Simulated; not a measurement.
# The vacancy V_O in ZnO (P6_3mc) at charge 0

One charge state (0) of a vacancy in ZnO (P6_3mc), run in a cell of 128 host atoms with 1 O taken out.

Calculated with an electronic-structure code; plane-wave PAW DFT, PBEsol and HSE06 form with 0.375 exact exchange; relaxation and single points of a defect supercell.

## Step 1: The structure

The cell holds 127 atoms: 64 Zn and 63 O. Its edges and angles: a = 15.356 Å, b = 15.356 Å, c = 12.302 Å, α = 125.3°, β = 125.3°, γ = 94.3°. It derives from ZnO (space group P6_3mc). Nearest the centre at fractional (0.553, 0.387, 0.500): Zn86 at 1.98 Å, Zn8 at 1.98 Å, Zn116 at 1.98 Å, Zn20 at 1.99 Å, O15 at 3.22 Å, O93 at 3.22 Å, O78 at 3.22 Å, O126 at 3.22 Å.

Known beforehand: the electronic dielectric constant, (5.34, 5.34, 5.37), and the static one, (10.32, 10.32, 11.31), computed on the host (DFPT, PBEsol).

The cell's shortest repeat is 12.3 Å.

## Step 2: Relaxing the atoms, PBEsol

Random displacements of about 0.05 Å break the site symmetry at the start, so that the relaxation can reach a distorted minimum if there is one. Forces are taken at one point at (¼, ¼, ¼).

The input, q0.relax/input.yaml:

```yaml
crystal:
  lattice:
    - [-4.87476053, 2.81444431, 5.22214903]
    - [4.87476053, -2.81444431, 5.22214903]
    - [1.62492018, 2.81444431, -5.22214903]
  atoms:
    - { symbol: Zn, position: [0.416622, 0.083289, 0.0] }
    - { symbol: Zn, position: [0.416622, 0.583289, 0.5] }
    - { symbol: Zn, position: [0.916622, 0.083289, 0.5] }
    - { symbol: Zn, position: [0.916622, 0.583289, 0.0] }
    - { symbol: Zn, position: [0.333289, 0.166622, 0.5] }
    - { symbol: Zn, position: [0.333289, 0.666622, 0.0] }
    - { symbol: Zn, position: [0.833289, 0.166622, 0.0] }
    - { symbol: Zn, position: [0.833289, 0.666622, 0.5] }
    - { symbol: O, position: [0.106866, 0.273533, 0.5] }
    - { symbol: O, position: [0.106866, 0.773533, 0.0] }
    - { symbol: O, position: [0.606866, 0.273533, 0.0] }
    - { symbol: O, position: [0.606866, 0.773533, 0.5] }
    - { symbol: O, position: [0.023533, 0.356866, 0.0] }
    - { symbol: O, position: [0.023533, 0.856866, 0.5] }
    - { symbol: O, position: [0.523533, 0.356866, 0.5] }
    - { symbol: O, position: [0.523533, 0.856866, 0.0] }
  supercell: [2, 2, 2]
  defects: [{ vacancy: 89 }]
basis:
  ecutwfc: 420
  xc_grid: 2
hamiltonian:
  xc: pbesol
  pseudopotentials: { kind: paw, paw: { folder: soft_1 }, xc_functional: pbe }
kpoints:
  mp_grid: { grid: [1, 1, 1], shift: [0.25, 0.25, 0.25] }
scf:
  occupations: { method: fixed }
  max_iter: 100
output:
  forces: true
  charged_corrections:
    epsilon: [5.34, 5.34, 5.37]
    static_epsilon: [10.32, 10.32, 11.31]
    defect_position: [0.553433, 0.386766, 0.5]
relax:
  f_tol: 0.02
  max_steps: 60
  random_displacement: { amplitude: 0.05, seed: 11 }
checkpoint:
  write: "../q0.relax.run"
  compress: false
  write_wavefunctions: true
  write_every: 100000
```

Started as:

```bash
dft run input.yaml --threads 32 --pin off --max-ram 84787MiB --backend cuda --events-out ev --progress --plain --runs-dir out --max-vram 78GiB
```

Numbers of over 12 decimals in the logs are rounded to 6 here.

The program printed:

```text
[... repeated set-up lines and file paths are left out, and long positions are rounded to six places ...]
Engine: dft, aarch64-unknown-linux-gnu
Pseudopotentials: kind: paw
Pseudopotential: Zn, paw, valence charge 12, recommended cutoff 420 eV (normal), soft_1/Zn.paw
Pseudopotential: O, paw, valence charge 6, recommended cutoff 420 eV (normal), soft_1/O.paw
Functional definition: PBEsol
  exchange = pbesol_x
  correlation = pbesol_c
[...]
Crystal: 127 atoms, lattice volume = 1528.459 Å³
Basis set: ecut = 420 eV, 29931 PW (Γ), exchange–correlation on 216×216×180 points (8 copies of the dense FFT grid, shifted against one another)
Bands: 700, of which v1, the nominal top of the filled ones, is band 573 counted from 1 (572 counted from 0)
Symmetry: 1 space group operations
k-points: 1
Non-local potential: Zn, projectors of the file, l = 0: 2, l = 1: 2, l = 2: 3, l = 3: 1
Non-local potential: O, projectors of the file, l = 0: 2, l = 1: 2, l = 2: 1
PAW form: soft (Blöchl's): semilocal exchange-correlation on the pseudo side does not see the compensation charge
PAW frozen core: Zn, regenerated for the run's functional, and the local potential with it (the file was generated under x = pbe(κ = 0.804, μ = 0.219515), c = pbe(β = 0.066725))
PAW frozen core: O, regenerated for the run's functional, and the local potential with it (the file was generated under x = pbe(κ = 0.804, μ = 0.219515), c = pbe(β = 0.066725))
PAW one-centre angular grid: Zn, 590 points (default); XC on 64 Gauss nodes
PAW one-centre angular grid: O, 110 points (default); XC on 64 Gauss nodes
Initial density: superposition of atomic densities (chi_scale 0.1, normalization cell, long waves kept (reshape's long-wave potential 0.36 eV rms))
Initial wavefunctions: pseudopotential atomic-orbital guess
[...]
Functional: x = pbesol(κ = 0.804, μ = 0.123457), c = pbesol(β = 0.046)
SCF iter   1: F=—  HF=-245362.391200 eV  |Δ(HF+E_count)|=         —  Δρ=1.09e-1  dr2=1.00e2  Hψ=2544
preconditioner: auto → Resta (q_TF=auto, 2.600 Å⁻¹)  ε∞=6.6  [insulator: Δε(μ)=2.030 eV  Ē_g=13.620 eV  n_scr=472 (ndim 8)  ℏωp=32.2 eV  f_vac=0.000  ε∞_Penn≈6.6]
SCF iter   2: F=—  HF=-245335.894751 eV  |Δ(HF+E_count)|=    2.65e1  Δρ=2.21e-2  dr2=8.12e0  Hψ=1282
[...]
SCF iter  11: F=-245332.362538 eV  HF=-245332.362541 eV  |Δ(HF+E_count)|=   1.48e-6  Δρ=1.81e-5  dr2=3.35e-6  Hψ=1899
SCF 1 converged in 11 iterations: F = -245332.362538 eV  dr2 = 3.35e-6
  greatest PAW one-centre occupation: 0.988 electrons in one spin orbital (limit 2), on the Zn atom at site 85 (counted from 0), in its partial waves of l = 2
relax step   1: F+E_penalty+E_count = -245332.36253826 eV  Δ(F+E_penalty+E_count) = +0.000e0 eV  max|allowed force component| = 1.055e0 eV/Å  Δτ_max = 0.0000 Å  (11 SCF iters, dr2 threshold 1.00e-5 eV, accepted)
[... the SCF cycles and remarks between the steps are left out from here to the last step ...]
relax step   2: F+E_penalty+E_count = -245333.44732853 eV  Δ(F+E_penalty+E_count) = -1.085e0 eV  max|allowed force component| = 6.979e-1 eV/Å  Δτ_max = 0.0938 Å  (6 SCF iters, dr2 threshold 6.95e-5 eV, accepted)
relax step   3: F+E_penalty+E_count = -245334.25757440 eV  Δ(F+E_penalty+E_count) = -8.102e-1 eV  max|allowed force component| = 2.267e-1 eV/Å  Δτ_max = 0.2000 Å  (7 SCF iters, dr2 threshold 3.04e-5 eV, accepted)
relax step   4: F+E_penalty+E_count = -245334.28102640 eV  Δ(F+E_penalty+E_count) = -2.345e-2 eV  max|allowed force component| = 3.921e-2 eV/Å  Δτ_max = 0.0576 Å  (6 SCF iters, dr2 threshold 5.42e-6 eV, accepted)
[...]
SCF iter   1: F=—  HF=-245334.276615 eV  |Δ(HF+E_count)|=         —  Δρ=2.62e-4  dr2=5.41e-4  Hψ=1585
[...]
SCF iter   2: F=—  HF=-245334.276494 eV  |Δ(HF+E_count)|=   1.21e-4  Δρ=1.40e-4  dr2=1.52e-4  Hψ=1271
SCF iter   3: F=—  HF=-245334.281702 eV  |Δ(HF+E_count)|=   5.21e-3  Δρ=5.70e-5  dr2=2.87e-5  Hψ=1089
SCF iter   4: F=—  HF=-245334.281692 eV  |Δ(HF+E_count)|=   1.01e-5  Δρ=9.86e-6  dr2=1.18e-6  Hψ=1093
SCF iter   5: F=—  HF=-245334.281693 eV  |Δ(HF+E_count)|=   2.72e-7  Δρ=6.31e-6  dr2=5.95e-7  Hψ=1151
SCF iter   6: F=-245334.281692 eV  HF=-245334.281692 eV  |Δ(HF+E_count)|=   1.08e-7  Δρ=1.42e-6  dr2=5.55e-8  Hψ=2424
SCF 5 converged in 6 iterations: F = -245334.281692 eV  dr2 = 5.55e-8
relax step   5: F+E_penalty+E_count = -245334.28169238 eV  Δ(F+E_penalty+E_count) = -6.660e-4 eV  max|allowed force component| = 8.357e-3 eV/Å  Δτ_max = 0.0070 Å  (6 SCF iters, accepted)
[...]
NSCF: frozen V_eff on 1 k-points
the band table was solved once a step of the walk had ended and its energy, with any forces and stress, was formed, with the checks that follow a solve (3036 applications of the Hamiltonian). They found nothing against the state; [...]
SCF converged after 6 iterations
Free energy (F): -245334.281692 eV
Harris-Foulkes:  -245334.281692 eV  (|F-HF|=1.73e-8)
Internal energy: -245334.281692 eV  (E = F + TS)
E sigma→0 (E₀):  -245334.281692 eV
Fermi energy:    7.010474 eV
--- Per-component energies (eV) ---
  E_band       = 1742.968700
  E_kinetic    = 19940.066119
  E_local      = -141976.579838  (includes V_loc(G=0)·N_el)
  E_nonlocal   = 56180.611732
  E_hartree    = 53157.762456
  E_xc         = -9366.952580
  E_vxc        = -8921.598953  (∫ρ·V_xc dr)
  E_paw        = -129064.791275  (= ΣΔE_a)
  E_vpaw       = -29795.083203  (= ΣTr[D̂ρ^β])
  E_aug_tail   = 0.034810  (compensation charges beyond the density's cutoff)
  E_ewald      = -94257.687029
  E_core_change = 53.253912  (= ΣΔE_core)
  E_smearing   = -0.000000  (= −TS)
  E_closure    = 0.000000  (closes the sum)
  Σ components = -245334.281692   (vs F -245334.281692, Δ=0.00e0)
--- Forces (eV/Å), atoms counted from 1 ---
  atom   1  Zn    -0.00145790    -0.00142727    -0.00232852
  atom   2  Zn     0.00145153    -0.00107202    -0.00117969
  [... 4 atoms left out ...]
  [... 121 more lines of this table ...]
  max |Σ_I F_I| component: 9.38e-5 eV/Å
--- Band table (eV) ---
  k-point 0: bands = ["-10.9419", "-10.9390", "-10.7887", "-10.7883", "-10.7563", "-10.7506", "-10.6266", "-10.6240", "-10.5501", [... rest cut ...]
--- Relaxed structure (5 steps of the walk, 5 accepted, 0 SCFs on fresh bases) ---
  F+E_penalty+E_count = -245334.28169238 eV   max|allowed force component| = 8.357e-3 eV/Å
  atoms:
    - { symbol: Zn, position: [0.209180, 0.041833, 0.000645] }
    - { symbol: Zn, position: [0.208978, 0.291107, 0.249646] }
    [... 4 atoms left out ...]
  [... 121 more lines of this table ...]
```

The job ended after 7.4 s (1 × NVIDIA GB200 with 32 threads of Arm Neoverse V2, shared host; peak memory 2.3 GiB).

Relaxation path:

```
step  energy less that of the first step (eV)  largest force component (eV/Å)
   1                                   0.0000                          1.0547
   2                                  -1.0848                          0.6979
   3                                  -1.8950                          0.2267
   4                                  -1.9185                          0.0392
   5                                  -1.9192                          0.0084
```

The atoms that moved most (Å, from the sites as typed, ahead of the random displacement, the mean shift of all atoms taken out):

```
 atom      dx      dy      dz  length
 Zn20   0.000  -0.001   0.239   0.239
 Zn86   0.174  -0.100  -0.070   0.213
  Zn8  -0.001   0.199  -0.067   0.210
Zn116  -0.172  -0.098  -0.066   0.209
  O92   0.043  -0.025   0.047   0.069
  O95   0.023  -0.013  -0.059   0.064
  O93  -0.045  -0.023   0.039   0.064
  O15  -0.003   0.049   0.039   0.063
```

The largest force component ends at 0.0084 eV/Å, within the tolerance of 0.02 eV/Å. The energy fell by 1.92 eV, counted from the randomly displaced start.

Neighbours of the ideal centre at the end:

```
 atom  distance (Å)
 Zn20         1.750
Zn116         1.761
 Zn86         1.766
  Zn8         1.771
  O92         3.151
  O93         3.151
 O126         3.152
  O95         3.152
  O78         3.158
  O15         3.159
 O106         3.185
 O120         3.188
  O91         3.191
  O12         3.195
  O73         3.198
  O11         3.199
```

## Step 3: Single point on the relaxed structure

The relaxed structure is kept and the sampling changed to a 2×2×2 shifted mesh. This run also reports how far each state near the gap is spread.

The sampling is now a 2×2×2 shifted mesh.

The input, q0.semi/input.yaml:

```yaml
crystal:
  checkpoint: "../q0.relax.run"
  host: checkpoint
basis:
  ecutwfc: 420
  xc_grid: 2
hamiltonian:
  xc: pbesol
  pseudopotentials: { kind: paw, paw: { folder: soft_1 }, xc_functional: pbe }
kpoints:
  mp_grid: { grid: [2, 2, 2], shift: [0.5, 0.5, 0.5] }
scf:
  occupations: { method: fixed }
  max_iter: 100
output:
  forces: true
  charged_corrections:
    epsilon: [5.34, 5.34, 5.37]
    static_epsilon: [10.32, 10.32, 11.31]
    defect_position: [0.553433, 0.386766, 0.5]
  eigenvalues: true
  eigenstates: { localisation: true }
checkpoint:
  read: "../q0.relax.run"
  write: "../q0.semi.run"
  compress: false
  write_wavefunctions: false
  write_every: 100000
```

The program printed:

```text
[...]
crystal.checkpoint: the structure is that of <dir>, a `relax` run, at its step 5: its result, under pbesol at a charge of 0 e; 127 atoms read, 0 with a starting moment; crystal.structure_sha256 for this input is
[...]
device memory: the entry about to start is reckoned to put 27.1 GiB on a device that reports 157.4 GiB free (of which the cap on the GPU budget leaves the run 78.0 GiB)
GPU FFT provider: cuFFT
GPU libraries: cuBLAS 13.8.1, cuFFT 12.4.0, cuSOLVER 12.3.2
GPU matrix products: emulated (plane waves: as basis.precision tells), large ones in fixed point in workspaces of 1.00 GiB
Crystal: 127 atoms, lattice volume = 1528.459 Å³
Basis set: ecut = 420 eV, 29931 PW (Γ), exchange–correlation on 216×216×180 points (8 copies of the dense FFT grid, shifted against one another)
Bands: 700, of which v1, the nominal top of the filled ones, is band 573 counted from 1 (572 counted from 0)
Symmetry: 1 space group operations
[...]
k-points: 4 of 8 (time reversal used)
[...]
Stability of the state it starts from, as read at its close in the unpolarized treatment: not read negative (Ritz values of 1 − χ₀K, real part plus size of imaginary part, from 1.1 to 1.5, by its mixing steps under no symmetry)
[...]
GPU buffer pool allocated for 1049760 grid points (all kernels)
GPU transforms: local potential and band sums: pruned to the plane-wave sphere, on 108×108×81
[...]
iter 1 solved again at ethr=6.11e-7 eV; its pass at ethr=3.10e-3 eV (dr2=7.00e-3 eV) is discarded
[...]
SCF iter   8: F=-245334.129865 eV  HF=-245334.129865 eV  |Δ(HF+E_count)|=   2.23e-8  Δρ=1.43e-6  dr2=3.44e-8  Hψ=17588
SCF 1 converged in 8 iterations: F = -245334.129865 eV  dr2 = 3.44e-8
[...]
SCF converged after 8 iterations
Free energy (F): -245334.129865 eV
[...]
Internal energy: -245334.129865 eV  (E = F + TS)
E sigma→0 (E₀):  -245334.129865 eV
Fermi energy:    6.994364 eV
[...]
--- Forces (eV/Å), atoms counted from 1 ---
  atom   1  Zn    -0.00297148    -0.01056579     0.00252123
  atom   2  Zn     0.00725813    -0.00741830    -0.01185367
  [... 4 atoms left out ...]
  [... 121 more lines of this table ...]
  max |Σ_I F_I| component: 8.64e-5 eV/Å
--- Band table (eV) ---
[...]
```

Run time: 9.4 s. Hardware: 1 × NVIDIA GB200 with 32 threads; peak memory 2.8 GiB.

In the SCF lines HF is the Harris–Foulkes energy and dr2 the Hartree energy of the density residual, in eV; the loop may stop once dr2 is under the threshold and the program's other checks hold. Hψ counts applications of the Hamiltonian.

Under PBEsol at a 2×2×2 shifted mesh the largest force component on this structure is 0.05 eV/Å.

From eigenstates.tsv, first k-point; energies on the run's zero. The participation number counts the atoms that a state is spread over, of 127; bands count from 0.

```
spin  band  energy (eV)  occupation  participation  largest share on  share
both   567        6.547        2.00           77.4               O90   0.02
both   568        6.655        2.00           86.9               O58   0.03
both   569        6.680        2.00           96.0               O47   0.02
both   570        6.724        2.00           66.8               O27   0.03
both   571        6.779        2.00           74.8              O121   0.02
both   572        6.994        2.00           22.3               Zn8   0.09
both   573        8.750        0.00          110.8              Zn86   0.02
both   574        9.008        0.00          102.7              Zn20   0.02
both   575        9.628        0.00           80.0             Zn116   0.04
both   576        9.883        0.00           94.7               O58   0.02
both   577        9.919        0.00           95.1              Zn86   0.03
```

Under PBEsol at the first k-point of a 2×2×2 shifted mesh, the highest filled state is spread over 22 of 127 atoms, and the lowest empty one, 1.76 eV above it, is spread over 111 of 127 atoms.

## Step 4: Geometry, HSE06 form with 0.375 exact exchange

A change of functional changes the forces, most of all where a carrier localises, so the structure is relaxed again under HSE06 form with 0.375 exact exchange.

The sampling is now the zone centre alone.

The input, q0.hrelax/input.yaml:

```yaml
crystal:
  checkpoint: "../q0.relax.run"
  host: checkpoint
basis:
  ecutwfc: 420
  xc_grid: 2
hamiltonian:
  xc: { preset: hse06, exx: 0.375 }
  pseudopotentials: { kind: paw, paw: { folder: soft_1 } }
kpoints:
  mp_grid: { grid: [1, 1, 1] }
scf:
  occupations: { method: fixed }
  max_iter: 100
output:
  forces: true
  charged_corrections:
    epsilon: [5.34, 5.34, 5.37]
    static_epsilon: [10.32, 10.32, 11.31]
    defect_position: [0.553433, 0.386766, 0.5]
relax:
  f_tol: 0.02
  max_steps: 40
  escape_saddle: false
checkpoint:
  read: "../q0.relax.run"
  write: "../q0.hrelax.run"
  compress: false
  write_wavefunctions: true
  write_every: 100000
```

The program printed:

```text
[...]
Warning: checkpoint.read: hamiltonian.xc differs: saved pbesol, current {"exchange":"pbe","correlation":"pbe","exx":{"coeff":0.375,"omega":0.207870}}; the SCF iterates under this deck's functional from the saved state
[...]
davidson cushion auto → on  (no smearing: the cushion is to keep the highest requested band from converging to the state above it; pin scf.eigensolver.cushion to override)
[...]
Crystal: 127 atoms, lattice volume = 1528.459 Å³
Basis set: ecut = 420 eV, 29931 PW (Γ), exchange–correlation on 216×216×180 points (8 copies of the dense FFT grid, shifted against one another)
Bands: 700, of which v1, the nominal top of the filled ones, is band 573 counted from 1 (572 counted from 0)
Symmetry: 1 space group operations
[...]
k-points: 1
[...]
SCF iter   2: F=—  HF=-248189.718293 eV  |Δ(HF+E_count)|=   7.18e-1  Δρ=9.88e-3  dr2=1.21e0  Hψ=2182
[...]
Free energy (F): -248181.954922 eV
[...]
Internal energy: -248181.954922 eV  (E = F + TS)
E sigma→0 (E₀):  -248181.954922 eV
Fermi energy:    6.262726 eV
[...]
--- Forces (eV/Å), atoms counted from 1 ---
  atom   1  Zn    -0.00584872    -0.00366950    -0.00045937
  atom   2  Zn     0.00594820    -0.00381458    -0.00014110
  [... 4 atoms left out ...]
  [... 121 more lines of this table ...]
  max |Σ_I F_I| component: 3.24e-5 eV/Å
--- Band table (eV) ---
[...]
guard bands above this table: 64 of the run's 700 bands. The solve was not asked for them (output.publish_guard_bands: true or output.eigenvalues: true publishes all)
--- Relaxed structure (4 steps of the walk, 4 accepted, 0 SCFs on fresh bases) ---
  F+E_penalty+E_count = -248181.95492203 eV   max|allowed force component| = 1.634e-2 eV/Å
  atoms:
    - { symbol: Zn, position: [0.208545, 0.041554, 7.98567336152134e-6] }
    - { symbol: Zn, position: [0.208410, 0.291095, 0.249543] }
    [... 4 atoms left out ...]
  [... 121 more lines of this table ...]
```

Run time: 48 s. Hardware: 1 × NVIDIA GB200 with 32 threads; peak memory 3.1 GiB; 3.3 min of CPU time.

Relaxation path:

```
step  energy less that of the first step (eV)  largest force component (eV/Å)
   1                                   0.0000                          0.5384
   2                                  -0.0652                          0.2476
   3                                  -0.0837                          0.0310
   4                                  -0.0844                          0.0163
```

The atoms that moved most (Å):

```
 atom      dx      dy      dz  length
 Zn20   0.002   0.000  -0.103   0.103
 Zn86  -0.074   0.043   0.028   0.090
  Zn8   0.000  -0.082   0.027   0.086
Zn116   0.070   0.041   0.026   0.085
  O92  -0.015   0.009  -0.020   0.026
  O93   0.019   0.008  -0.016   0.026
 Zn23  -0.011   0.007  -0.022   0.026
  O15   0.003  -0.019  -0.016   0.025
```

The largest force component ends at 0.0163 eV/Å, within the tolerance of 0.02 eV/Å. The energy fell by 0.08 eV.

The atoms nearest to the centre after the run:

```
 atom  distance (Å)
Zn116         1.846
 Zn20         1.853
 Zn86         1.856
  Zn8         1.857
 O126         3.173
  O95         3.176
  O93         3.177
  O92         3.177
  O78         3.180
  O15         3.183
 O106         3.207
 O120         3.207
  O91         3.214
  O12         3.214
  O73         3.220
  O11         3.221
```

(Continued in part 2 of 2.)

[Logs are printed without paths, hosts, clocks, repeated set-up lines and the standing remarks that a program may print on its own settings, such as how far it seeks lower states.]

[Hosts, paths, dates, database ids (printed as entryN), source tags and the programs' standing remarks are cut or masked in the printed files.]

[A defect's name tells the site on which it was built; relaxed atoms can leave that site.]

[For some hosts the program warned that the k-mesh of the response run may be too coarse for force constants and the static dielectric constant; such warnings are not shown here.]
